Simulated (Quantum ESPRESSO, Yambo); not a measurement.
# Quasiparticle gap of NaCuO2 (C2/m) in Yambo, part 3 of 3

Wanted: ground state, empty states, screening and self-energy for NaCuO2 (C2/m).

Quantum ESPRESSO 7.5 and Yambo 5.3.0; PBEsol and many-body steps on it, plane waves. Known limits of the many-body steps: not at the basis limit; d shell near the gap, gap tends to lie low; coarse k mesh.

So far. Step 3 (Bands along the symmetry lines): The gap is 0.367 eV, −0.029 eV from the run before at this level. Step 4 (Empty states on the mesh, 4×4×2 mesh, 211 bands): On this mesh the gap is 0.569 eV. The earlier step found 0.396 eV, so this mesh misses an edge.

In doubt: a PseudoDojo file used here is known to give poor structures and forces, which bears on pressures, cells, forces and phonons.

## Step 6: Screening and self-energy, 4×4×2 mesh, 211 bands, screening to 210.9 eV

G0W0 replaces the xc potential by the self-energy, built once from these orbitals. Only a window of levels is corrected, while the sums run over the empty bands that the input names.

This step: G0W0 on PBEsol, plane waves, norm-conserving pseudopotentials.

Input file gw1.in:

```
HF_and_locXC
gw0
dyson
ppa
em1d
rim_cut
RandQpts= 1000000
RandGvec= 1 RL
EXXRLvcs= 84 Ry
VXCRLvcs= 336 Ry
Chimod= "HARTREE"
% BndsRnXp
 1 | 211 |
%
NGsBlkXp= 15.5 Ry
% LongDrXp
 1 | 1 | 1 |
%
% GbndRnge
 1 | 211 |
%
DysSolver= "n"
ExtendOut
PPAPntXp= 27.21138 eV
% QPkrange
 1 | 14 | 15 | 22 |
%
```

The run is started by

```bash
$ OMP_NUM_THREADS=1 mpirun -n 4 yambo -F gw1.in -J gw1 -C gw1 > gw1.log
```

What it wrote:

```text
 Yambo, version 5.3.0

 [02] CORE Variables Setup
 =========================

  [... cell, symmetries and grids as in the set-up ...]

  [02.05] Energies & Occupations
  ==============================

  [X] === General ===
  [X] Electronic Temperature                        :  0.000000  0.000000 [eV K]
  [X] Bosonic    Temperature                        :  0.000000  0.000000 [eV K]
  [X] Finite Temperature mode                       : no
  [X] El. density                                   :  0.87339E+24 [cm-3]
  [X] Fermi Level                                   :  6.993651 [eV]

  [X] === Gaps and Widths ===
  [X] Conduction Band Min                           :  0.569307 [eV]
  [X] Valence Band Max                              :  0.000000 [eV]
  [X] Filled Bands                                  :  20
  [X] Empty Bands                                   :   21  211
  [X] Direct Gap                                    :  1.083815 [eV]
  [X] Direct Gap localized at k                     :   4
  [X] Indirect Gap                                  :  0.569307 [eV]
  [X] Indirect Gap between kpts                     :   2   4
  [X] Last valence band width                       :  0.672014 [eV]
  [X] 1st conduction band width                     :  1.282529 [eV]

 [03] Transferred momenta grid and indexing
 ==========================================

 IBZ Q-points                                      :  14
 BZ  Q-points                                      :   32

 K/Q-points units:
 rlu = crystal or reduced units; cc = cartesian coordinates; iku = interal k-units

 Q [ 1]         [rlu]:  0.000000  0.000000  0.000000
 Q [ 2]         [rlu]:  0.27678E-17  0.35076E-17 -0.50000
 Q [ 3]         [rlu]: -0.10932E-18  0.25000     -0.37807E-16
 Q [ 4]         [rlu]: -0.10932E-18  0.25000     -0.50000
 Q [ 5]         [rlu]:  0.11124E-15 -0.50000     -0.79200E-16
 Q [ 6]         [rlu]:  0.11080E-15  0.50000     -0.50000
 Q [ 7]         [rlu]:  0.25000      0.25000      0.23689E-16
 Q [ 8]         [rlu]:  0.250000  0.250000 -0.500000
 Q [ 9]         [rlu]:  0.25000      0.50000      0.25970E-16
 Q [10]         [rlu]:  0.250000  0.500000 -0.500000
 Q [11]         [rlu]:  0.25000     -0.25000     -0.23394E-16
 Q [12]         [rlu]:  0.250000 -0.250000 -0.500000
 Q [13]         [rlu]: -0.50000     -0.50000     -0.47378E-16
 Q [14]         [rlu]:  0.500000  0.500000 -0.500000

 [04] Coloumb potential Random Integration (RIM)
 ===============================================

  [04.01] RIM initialization
  ==========================

  * Diagonal components only detected *

  8 x (sBL volume)        :  0.200647 [a.u.]
  sBZ random points       :  1000000
  Points outside the sBZ  :   7987798
  RL volume               :  0.802586 [a.u.]
  Integrated volume       :  0.803812 [a.u.]

  [04.02] RIM integrals
  =====================

  Gamma point sphere radius             :  0.106193 [a.u.]
  Points outside the sphere             :   799621
  [Int_sBZ(q=0) 1/q^2]*(Vol_sBZ)^(-1/3) =:  7.740808
                                 should be <:  7.795600

  Summary of Coulomb integrals for non-metallic bands |Q|[au] RIM/Bare

  Q [1] 0.100000E-4 0.992972 * Q [7] 0.304456 1.030714
  Q [8] 0.307321 1.047898 * Q [2] 0.316911 1.056061
  Q [3] 0.338631 1.087260 * Q [4] 0.407140 1.070889
  Q [10] 0.502465 1.030802 * Q [14] 0.523304 1.013459
  Q [9] 0.547776 1.019958 * Q [11] 0.604971 1.033520
  Q [13] 0.608913 1.008914 * Q [5] 0.677262 1.023478
  Q [6] 0.678554 1.024445 * Q [12] 0.682951 1.025139

 [05] Dipoles
 ============

  [05.01] Setup: observables and procedures
  =========================================

  [WARNING] [x,Vnl] slows the Dipoles computation. To neglect it rename the ns.kb_pp file

 [06] Dynamic Dielectric Matrix (PPA)
 ====================================

 [WR./gw1//ndb.pp]---------------------------------------------------------------
  Brillouin Zone Q/K grids (IBZ/BZ)                :   14   32   14   32
  RL vectors                                       :   5393 [WF]
  Coulomb cutoff potential                         : none
  Electronic Temperature                           :  0.000000 [K]
  Bosonic    Temperature                           :  0.000000 [K]
  PPA    diel. fun.  energies                      : Perdew, Burke & Ernzerhof SOL(X)+Perdew, Burke & Ernzerhof SOL(C)
  wavefunctions                                    : Perdew, Burke & Ernzerhof SOL(X)+Perdew, Burke & Ernzerhof SOL(C)
  Global Gauge                                     : length
  X matrix size                                    :   341
  X band range                                     :    1  211
  X e/h energy range                               : -1.000000 -1.000000 [eV]
  X Time ordering                                  : R
  X Hxc Kernel                                     : HARTREE
  X Drude frequency                                :  0.000000  0.000000
  X poles                                          :  100.0000 [o/o]
  RL vectors in the sum                            :   5393
  [r,Vnl] included                                 : yes
  Field direction                                  :  0.577350E-5  0.577350E-5  0.577350E-5
  BZ energy Double Grid                            : no
  BZ energy DbGd points                            : 0
  BZ Q point size factor                           : -1.000000
  X Optical Averaged directions                    : none

 [07] Local Exchange-Correlation + Non-Local Fock
 ================================================

 [VXC] Plane waves :   32101
 [EXS] Plane waves :   4057

 QP @ state[ 1 ] K range:   1  14
 QP @ state[ 1 ] b range:  15  22

 [xc] Functional : Perdew, Burke & Ernzerhof SOL(X)+Perdew, Burke & Ernzerhof SOL(C)
 [xc] LIBXC used to calculate xc functional
  PP Number of Atomic Species                      :  3
  NLCC RL compoments                               :   32101
  PP Number of Atomic Species                      :  3
  NLCC RL compoments                               :   32101

 [xc] E_xc :  -31.04706 [Ha]
      E_xc :  -62.09411 [Ry]

  Local XC kind (lXC) : Perdew, Burke & Ernzerhof SOL(X)+Perdew, Burke & Ernzerhof SOL(C)
  Non-Local XC kind (nlXC) : Hartree-Fock

  Corrections @ K [1] :  [eV]
 <15|nlXC|15> = -40.96803 -0.11094E-16 <15|lXC|15> = -31.51528 -0.75527E-15
 <16|nlXC|16> = -24.81395 -0.22999E-16 <16|lXC|16> = -18.73355  0.000000
 <17|nlXC|17> = -33.98347 -0.10849E-16 <17|lXC|17> = -26.34445  0.75527E-15
 <18|nlXC|18> = -24.43149  0.21752E-16 <18|lXC|18> = -20.08975 -0.18882E-15
 <19|nlXC|19> = -23.82552  0.83839E-17 <19|lXC|19> = -19.82888 -0.37763E-15
 <20|nlXC|20> = -31.90396  0.19672E-16 <20|lXC|20> = -24.98805  0.000000
 <21|nlXC|21> = -22.54513  0.50906E-17 <21|lXC|21> = -26.34253 -0.11329E-14
 <22|nlXC|22> = -10.26592  0.24171E-17 <22|lXC|22> = -14.59019 -0.37763E-15

  Corrections @ K [2] :  [eV]
 <15|nlXC|15> = -38.25439  0.34813E-18 <15|lXC|15> = -29.43199  0.11329E-14
 <16|nlXC|16> = -40.96872 -0.95731E-17 <16|lXC|16> = -31.51657  0.94408E-16
[...]
Corrections @ K [3] :  [eV]
[...]
Corrections @ K [4] :  [eV]
[...]
Corrections @ K [5] :  [eV]
[...]
[... 8 further k-points ...]
  Corrections @ K [14] :  [eV]
[...]
<18|nlXC|18> = -23.45197  0.42598E-17 <18|lXC|18> = -19.38472  0.47204E-16
 <19|nlXC|19> = -35.38177  0.32322E-16 <19|lXC|19> = -27.87754 -0.94408E-16
 <20|nlXC|20> = -34.09825  0.23972E-16 <20|lXC|20> = -26.65173  0.000000
 <21|nlXC|21> = -22.58607  0.61360E-17 <21|lXC|21> = -26.36926 -0.10326E-15
 <22|nlXC|22> = -8.449704 -0.62411E-18 <22|lXC|22> = -13.28412  0.94408E-16

  [07.01] Hartree-Fock occupations report
  =======================================

  [Hartree-Fock] === General ===
  [Hartree-Fock] Electronic Temperature             :  0.000000  0.000000 [eV K]
  [Hartree-Fock] Bosonic    Temperature             :  0.000000  0.000000 [eV K]
  [Hartree-Fock] Finite Temperature mode            : no
  [Hartree-Fock] El. density                        :  0.87339E+24 [cm-3]
  [Hartree-Fock] Fermi Level                        :  6.993651 [eV]

  [Hartree-Fock] === Gaps and Widths ===
  [Hartree-Fock] Conduction Band Min                :  4.192471 [eV]
  [Hartree-Fock] Valence Band Max                   : -6.882139 [eV]
  [Hartree-Fock] Filled Bands                       :  20
  [Hartree-Fock] Empty Bands                        :   21  211
  [Hartree-Fock] Direct Gap                         :  11.52821 [eV]
  [Hartree-Fock] Direct Gap localized at k          :   4
  [Hartree-Fock] Indirect Gap                       :  11.07461 [eV]
  [Hartree-Fock] Indirect Gap between kpts          :   2   4
  [Hartree-Fock] Last valence band width            :  0.950725 [eV]
  [Hartree-Fock] 1st conduction band width          :  1.517110 [eV]

 [08] Dyson equation: Newton solver
 ==================================

  [08.01] G0W0 (W PPA)
  ====================

  [  GW  ] Bands range     :    1  211
  [GW/PPA] G damping       :  0.100000 [eV]

  QP @ state[ 1 ] K range:   1  14
  QP @ state[ 1 ] b range:  15  22

   Sc/G bands                                       :    1  211
   Sc/G damping                                     :  0.100000 ev
   Sc bands terminator                              : no
   Sx RL components                                 :   4057

   QP @ state[ 1 ] K range                          :   1  14
   QP @ state[ 1 ] b range                          :  15  22
   GF energies kind                                 : Perdew, Burke & Ernzerhof SOL(X)+Perdew, Burke & Ernzerhof SOL(C)
   GF WF`s kind                                     : Perdew, Burke & Ernzerhof SOL(X)+Perdew, Burke & Ernzerhof SOL(C)
   Xs energies kind                                 : Perdew, Burke & Ernzerhof SOL(X)+Perdew, Burke & Ernzerhof SOL(C)
   Xs WF`s kind                                     : Perdew, Burke & Ernzerhof SOL(X)+Perdew, Burke & Ernzerhof SOL(C)

 [11] Game Over & Game summary
```

This step gave:

```yaml
g0w0_gap_on_the_mesh: 2.251 eV
starting_gap_on_the_mesh: 0.5693 eV
k_of_the_valence_top: 0, 0, -0.5
k_of_the_conduction_bottom: 0, 0.25, -0.5
least_direct_g0w0_gap_on_the_computed_points: 2.790 eV
z_at_the_valence_top: 0.7412
z_at_the_conduction_bottom: 0.7462
```

The gap on the mesh goes from 0.57 eV to 2.25 eV, a correction of +1.68 eV. The start differs from the 0.40 eV found before because the two sample other k points.

Limits: finite bands, cutoff and mesh; d shell near the gap, gap tends to lie low; coarse k mesh. v1 is the top filled band, c1 the lowest empty one. The levels before and after the correction (eV, zero at the valence-band top of each column):

|  | conduction bottom | valence top |
| --- | --- | --- |
| Kohn-Sham | 0.57 | 0.00 |
| G0W0 | 2.25 | 0.00 |

|  | level | energy (eV) |
| --- | --- | --- |
| Kohn-Sham | (0 0 -0.5) v4 | -1.838 |
| Kohn-Sham | (0 0 -0.5) v3 | -1.758 |
| Kohn-Sham | (0 0 -0.5) v2 | -1.619 |
| Kohn-Sham | (0 0 -0.5) v1 | 0.000 |
| Kohn-Sham | (0 0 -0.5) c1 | 1.852 |
| Kohn-Sham | (0 0 -0.5) c2 | 5.365 |
| Kohn-Sham | (0 0.25 -0.5) v4 | -1.934 |
| Kohn-Sham | (0 0.25 -0.5) v3 | -1.381 |
| Kohn-Sham | (0 0.25 -0.5) v2 | -0.703 |
| Kohn-Sham | (0 0.25 -0.5) v1 | -0.515 |
| Kohn-Sham | (0 0.25 -0.5) c1 | 0.569 |
| Kohn-Sham | (0 0.25 -0.5) c2 | 6.388 |
| G0W0 | (0 0 -0.5) v4 | -1.852 |
| G0W0 | (0 0 -0.5) v3 | -1.653 |
| G0W0 | (0 0 -0.5) v2 | -1.637 |
| G0W0 | (0 0 -0.5) v1 | 0.000 |
| G0W0 | (0 0 -0.5) c1 | 3.646 |
| G0W0 | (0 0 -0.5) c2 | 6.566 |
| G0W0 | (0 0.25 -0.5) v4 | -1.877 |
| G0W0 | (0 0.25 -0.5) v3 | -1.258 |
| G0W0 | (0 0.25 -0.5) v2 | -0.713 |
| G0W0 | (0 0.25 -0.5) v1 | -0.540 |
| G0W0 | (0 0.25 -0.5) c1 | 2.251 |
| G0W0 | (0 0.25 -0.5) c2 | 7.575 |

## Step 7: Where the time went

Times are wall times on the hardware named with each run, good to a factor of about two.

| step | time | memory (GiB) |
| --- | --- | --- |
| ground state | 49 s | 0.4 |
| bands along the symmetry lines | 9.2 s | 0.25 |
| empty states on the mesh | 35 s | 0.51 |

## Step 8: Summary of results

| Property | Result |
| --- | --- |
| PBEsol gap | 0.37 eV, indirect |
| G0W0 gap on the mesh | 2.25 eV |
| G0W0 gap over the zone (rigid shift) | 2.05 eV |
| GW settings | 4×4×2 mesh, 211 bands, screening to 210.9 eV, Godby-Needs plasmon pole |
| known limits | not at the basis limit; d shell near the gap, gap tends to lie low; coarse k mesh |

**Reading.** G0W0 moves the gap on the mesh from 0.57 eV to 2.25 eV (+1.68 eV), with Z of 0.74 and 0.75 at the edges. The mesh misses the band edges by 0.20 eV in all; a rigid shift gives 2.05 eV for the zone. The dearest step here is «screening and self-energy». Bands and cutoff are finite, so the gap is not at the basis limit. The miss can reach some tenths of an eV and take either sign; the mesh is an error of its own. A denser mesh or path gives a starting gap of 0.37 eV: the GW mesh misses a band edge, so its gaps are not the fundamental one. The 4×4×2 mesh is coarse for this cell, which bears on the long-range parts of exchange and screening. A d shell, filled or nearly so, lies near the gap. One-shot GW converges very slowly in bands there, not always from below, and on a semilocal start the gap tends to come out low; starts rich in exact exchange can overshoot instead.

[Paths, hosts, dates, memory and timing lines, banners, echoed tables and standing remarks are left out of the program output.]

[Logs are printed without paths, hosts, clocks, repeated set-up lines and the standing remarks that a program may print on its own settings, such as how far it seeks lower states.]

[Runs of the session that timed out or met a known fault of the program may be left out.]

[Hosts, paths, dates, database ids (printed as entryN), source tags and the programs' standing remarks are cut or masked in the printed files.]
